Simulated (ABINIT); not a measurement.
## A GW chain in ABINIT: Ca2Pb (Fm-3m)

Aim: the G0W0 gap of Ca2Pb (Fm-3m) on PBEsol with spin-orbit coupling, step by step.

Program: ABINIT 10.8.3. Level of theory: PBEsol and many-body steps on it, plane waves. Results are calculated unless marked as measured.

This is a report of a sequence of runs, with most program output left out.

### Step 1. The structure

Symmetry: Fm-3m, No. 225, cubic system. The conventional cell has a = 7.603 Å, b = 7.603 Å, c = 7.603 Å, α = 90.00°, β = 90.00°, γ = 90.00°. Nearest to Ca lie 4 Pb at 3.29 Å. Nearest to Pb lie 8 Ca at 3.29 Å. Farther neighbours are not listed.

The cell and positions are those that the Materials Project relaxed with its own functionals (PBE, PBE+U or r2SCAN), kept fixed.

### Step 2. Ground state

This step: ABINIT 10.8.3; DFT, PBEsol with spin-orbit coupling, plane waves, norm-conserving pseudopotentials.

The ground-state density comes first.

The input, run.abi:

```
acell 3*1.0 Angstrom
rprim 
  0.000000000000 3.801573480000 3.801573480000
  3.801573480000 0.000000000000 3.801573480000
  3.801573480000 3.801573480000 0.000000000000
ntypat 2
znucl 20 82
natom 3
typat 1 1 2
xred 
  0.750000000000 0.750000000000 0.750000000000
  0.250000000000 0.250000000000 0.250000000000
  0.000000000000 0.000000000000 0.000000000000
pp_dirpath "pseudos"
pseudos "Ca.upf, Pb.upf"
ecut 32
nspinor 2
ngkpt 4 4 4
nshiftk 1
shiftk 0 0 0
kptopt 1
chksymbreak 0
nband 52
occopt 1
tolvrs 1e-10
nstep 60
prtwf 0
optforces 0
optstress 0
indata_prefix "in"
outdata_prefix "out"
tmpdata_prefix "tmp"
```

Command:

```bash
$ OMP_NUM_THREADS=1 mpirun -n 4 abinit run.abi > log
```

It took 3.8 min on 4 MPI ranks of AMD EPYC 7571, shared host; peak memory 0.53 GiB.

Numbers from this step:

* total energy: -7816.0766 eV
* gap: 0.3186 eV
* k of the valence top: 0.5, 0, 0
* k of the conduction bottom: 0.5, 0.5, 0
* least direct gap: 0.3992 eV

The gap is indirect, with the least direct gap 0.08 eV higher.

### Step 3. Empty states on the mesh, 2×2×2 mesh, 162 bands

The sums over transitions need many empty states on a uniform mesh; this step solves for them.

Changes to run.abi since step 2:

```diff
@@ -17,3 +17,3 @@
 nspinor 2
-ngkpt 4 4 4
+ngkpt 2 2 2
 nshiftk 1
@@ -22,9 +22,10 @@
 chksymbreak 0
-nband 52
-occopt 1
-tolvrs 1e-10
+iscf -2
+irdden 1
+istwfk *1
+nband 162
+nbdbuf 14
+tolwfr 1e-09
 nstep 60
-prtwf 0
-optforces 0
-optstress 0
+prtvol 0
 indata_prefix "in"
```

It took 8.5 min on 4 MPI ranks; peak memory 0.51 GiB; 34 min of CPU time.

Numbers from this step:

```
gap                                                           : 0.3186 eV
k of the valence top                                          : 0.5, 0, 0
k of the conduction bottom                                    : 0.5, 0.5, 0
least direct gap                                              : 0.3992 eV
k points computed                                             : 3
lowest point of the top converged band, above the valence top : 27.80 eV
```

On this mesh the gap is 0.319 eV.

### Step 4. Screening, 2×2×2 mesh, 148 bands, screening to 98 eV

The RPA dielectric matrix is built and inverted for each q.

This step: RPA screening on PBEsol with spin-orbit coupling, plane waves, norm-conserving pseudopotentials.

Changes to run.abi since step 3:

```diff
@@ -22,10 +22,11 @@
 chksymbreak 0
-iscf -2
-irdden 1
 istwfk *1
-nband 162
-nbdbuf 14
-tolwfr 1e-09
-nstep 60
-prtvol 0
+occopt 1
+irdwfk 1
+optdriver 3
+nband 148
+ecuteps 3.6
+inclvkb 0
+awtr 1
+symchi 1
 indata_prefix "in"
```

The job ended after 88 s (4 MPI ranks; peak memory 1.7 GiB).

Numbers from this step:

| Item | Value |
| --- | --- |
| ε∞ with local fields, on this mesh, along the program's q direction | 94.85 |
| the same without local fields | 124.0 |
| plasma frequency | 22.96 eV |
| plane waves in the screening matrix | 259 |

Local fields lower ε∞ by 23 %. The value itself is an artefact of the mesh, where one narrow direct gap carries too much weight.

### Step 5. Self-energy, 2×2×2 mesh, 148 bands, screening to 98 eV

The self-energy is evaluated for the states that the input lists, and the levels follow from it, in one-shot runs by the linearised quasiparticle equation.

This step: G0W0 on PBEsol with spin-orbit coupling, plane waves, norm-conserving pseudopotentials.

Changes to run.abi since step 4:

```diff
@@ -25,8 +25,19 @@
 irdwfk 1
-optdriver 3
+optdriver 4
 nband 148
+gwcalctyp 0
+ecutsigx 32
+symsigma 0
+nkptgw 3
+kptgw 
+  0.5000000000 0.0000000000 0.0000000000
+  0.5000000000 0.5000000000 0.0000000000
+  0.0000000000 0.0000000000 0.0000000000
+bdgw 
+  39 46
+  39 46
+  39 48
 ecuteps 3.6
-inclvkb 0
-awtr 1
-symchi 1
+irdscr 1
+ppmodel 1
 indata_prefix "in"
```

The job ended after 3.3 min (4 MPI ranks; peak memory 2 GiB).

Numbers from this step:

```yaml
g0w0_gap_on_the_points_computed: 0.4460 eV
starting_gap_on_the_mesh: 0.3186 eV
k_of_the_valence_top: 0.5, 0, 0
k_of_the_conduction_bottom: 0.5, 0.5, 0
z_at_the_valence_top: 0.789
z_at_the_conduction_bottom: 0.793
least_direct_g0w0_gap_on_the_computed_points: 0.7970 eV
```

The gap on the mesh goes from 0.32 eV to 0.45 eV, a correction of +0.13 eV.

Limits: finite bands, cutoff and mesh; screening head approximate; coarse k mesh. v1 is the top filled band, c1 the lowest empty one. The levels before and after the correction (eV, zero at the valence-band top of each column):

```csv
,conduction bottom,valence top
Kohn-Sham,0.32,0.00
G0W0,0.45,0.00
```

```csv
,level,energy (eV)
Kohn-Sham,(0.5 0 0) v3,-0.658
Kohn-Sham,(0.5 0 0) v2-v1,0.000
Kohn-Sham,(0.5 0 0) c1-c2,1.834
Kohn-Sham,(0.5 0 0) c3,1.971
Kohn-Sham,(0.5 0.5 0) v3,-0.702
Kohn-Sham,(0.5 0.5 0) v2-v1,-0.081
Kohn-Sham,(0.5 0.5 0) c1-c2,0.319
Kohn-Sham,(0.5 0.5 0) c3,1.235
G0W0,(0.5 0 0) v3,-0.710
G0W0,(0.5 0 0) v2-v1,0.000
G0W0,(0.5 0 0) c1-c2,2.111
G0W0,(0.5 0 0) c3,2.651
G0W0,(0.5 0.5 0) v3,-0.935
G0W0,(0.5 0.5 0) v2-v1,-0.351
G0W0,(0.5 0.5 0) c1-c2,0.446
G0W0,(0.5 0.5 0) c3,1.807
```

### Step 6. Where the time went

Times are wall times on 4 MPI ranks of AMD EPYC 7571, shared host, good to a factor of about two.

```csv
step,time,share,memory (GiB)
ground state,3.8 min,22 %,0.53
empty states on the mesh,8.5 min,50 %,0.51
screening,88 s,9 %,1.7
self-energy,3.3 min,19 %,2.0
```

### Step 7. Results

```
PBEsol gap           : 0.32 eV, indirect
G0W0 gap on the mesh : 0.45 eV
GW settings          : 2×2×2 mesh, 148 bands, screening to 98 eV, Godby-Needs plasmon pole
known limits         : not at the basis limit; screening runs away on this mesh; screening head approximate; coarse k mesh
```

In words: G0W0 moves the gap on the mesh from 0.32 eV to 0.45 eV (+0.13 eV), with Z of 0.79 and 0.79 at the edges. Local fields lower the RPA ε∞ on this mesh from 123.95 to 94.85; a Γ-centred mesh this coarse tends to raise both, most where the direct gap is narrow, while a short band sum lowers them. The dearest step here is «empty states on the mesh». Bands and cutoff are finite, so the gap is not at the basis limit. The miss can reach some tenths of an eV and take either sign; the mesh is an error of its own. The 2×2×2 mesh is coarse for this cell, which bears on the long-range parts of exchange and screening. On this mesh the RPA ε∞ passes 90, more than nearly any semiconductor shows; a coarse mesh does this where one point with a narrow direct gap carries much weight. The screening is then too strong, and the G0W0 gap should not be taken as the material's. The long-wavelength limit of the screening leaves out the non-local commutator, which shifts ε∞.

[Paths, hosts, dates, memory and timing lines, banners, echoed tables and standing remarks are left out of the program output.]

[Logs are printed without paths, hosts, clocks, repeated set-up lines and the standing remarks that a program may print on its own settings, such as how far it seeks lower states.]

[Runs of the session that timed out or met a known fault of the program may be left out.]

[Hosts, paths, dates, database ids (printed as entryN), source tags and the programs' standing remarks are cut or masked in the printed files.]

[G0W0 gaps are taken among the corrected bands and points alone; a level outside them can change the order at an edge.]

[Where the unnamed code stands beside ABINIT at settings called matched, ABINIT's density can come from a denser mesh and the files from another edition; pairs whose starting gaps differed by over 0.03 eV were left out, so agreement reads better than it is.]
